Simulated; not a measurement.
In doubt: the program warns that the response may not be converged on this k-mesh (in some of the runs), which bears on dielectric and field responses.

System: CsGeBr3 (R3m).

It takes space group R3m (No. 160, trigonal). The conventional cell has a = 7.939 Å, b = 7.939 Å, c = 10.005 Å, α = 90.00°, β = 90.00°, γ = 120.00°. Nearest to Cs lie 12 Br at 3.97 to 4.09 Å. Nearest to Ge lie 6 Br at 2.55 to 3.14 Å. Nearest to Br lie 2 Ge at 2.55 to 3.14 Å and 4 Cs at 3.97 to 4.09 Å. Farther neighbours and most contacts between anions are not listed.

```xyz
5
Lattice="3.9693 2.2917 3.3350 -3.9693 2.2917 3.3350 0.0000 -4.5833 3.3350" Properties=species:S:1:pos:R:3 pbc="T T T"
Cs    0.0000    0.0000    0.0130
Ge    0.0000    0.0000    4.7732
Br   -1.8926   -1.0927    3.4671
Br    0.0000    2.1854    3.4671
Br    1.8926   -1.0927    3.4671
```

The cell and positions are those that the Materials Project relaxed with its own functionals (PBE, PBE+U or r2SCAN), kept fixed. At the settings of the band run the largest force is still 0.17 eV/Å. Spin-orbit coupling is left out unless a run names it. PAW set soft_2, made with PBE.

Gaps computed with an electronic-structure code without a self-energy: LDA 1.12 eV, PBE 1.21 eV, PBE+SOC 1.17 eV, r2SCAN 1.49 eV, PBE0 2.46 eV and DDH-PBE0 2.22 eV. The mean ε∞ by PBE perturbation theory is 4.89.

Q: Estimate the G0W0@PBE gap with 4×4×4 mesh, 998 empty bands, screening to 180 eV, default PAW files.

About 2.27 eV: on its mesh the run moves the gap from 1.21 eV by +1.06 eV. Among the scalar-relativistic levels given, DDH-PBE0 is nearest (−0.05 eV). One-shot corrections scale roughly with one over ε∞, here 0.20. Spin-orbit coupling is not in that value; its −0.04 eV at the PBE level would bring it to about 2.23 eV. Bands and cutoff are finite, so the gap is not at the basis limit. The miss can reach some tenths of an eV and take either sign; the mesh is an error of its own. The many-body steps are scalar-relativistic: spin-orbit coupling is not in them.

Wall times in the study that this comes from, which may hold more runs than are used here (CsGeBr3, 5 atoms, k-mesh 4×4×4), all on 1 × NVIDIA H100 80GB HBM3 (shared by up to 3 runs) with 3 threads of AMD EPYC 7R13 (Zen 3), shared host:

| run | level | cutoff | empty bands | screening cutoff | frequencies | wall time |
| --- | --- | --- | --- | --- | --- | --- |
| SCF and bands | PBE | 420 eV | – | – | – | 11 s |
| G0W0 | PBE | 420 eV | 998 | 180 eV | contour deformation | 59 s |
| SCF and bands | r2SCAN | 500 eV | – | – | – | 5.7 s |
| SCF and bands | PBE, spin-orbit | 420 eV | – | – | – | 4.5 s |
| dielectric response | PBE | 420 eV | – | – | – | 24 s |
| SCF and bands | PBE0 | 420 eV | – | – | – | 34 s |
| SCF and bands | LDA | 420 eV | – | – | – | 3.3 s |
| SCF and bands | dielectric-dependent PBE0 | 420 eV | – | – | – | 57 s |

[Paths, hosts, dates, memory and timing lines, banners, echoed tables and standing remarks are left out of the program output.]

[Logs are printed without paths, hosts, clocks, repeated set-up lines and the standing remarks that a program may print on its own settings, such as how far it seeks lower states.]

[Runs of the session that timed out or met a known fault of the program may be left out.]

[Cells called generated may have been cut or substituted from an entry of the Crystallography Open Database or the Materials Project.]

[Hosts, paths, dates, database ids (printed as entryN), source tags and the programs' standing remarks are cut or masked in the printed files.]
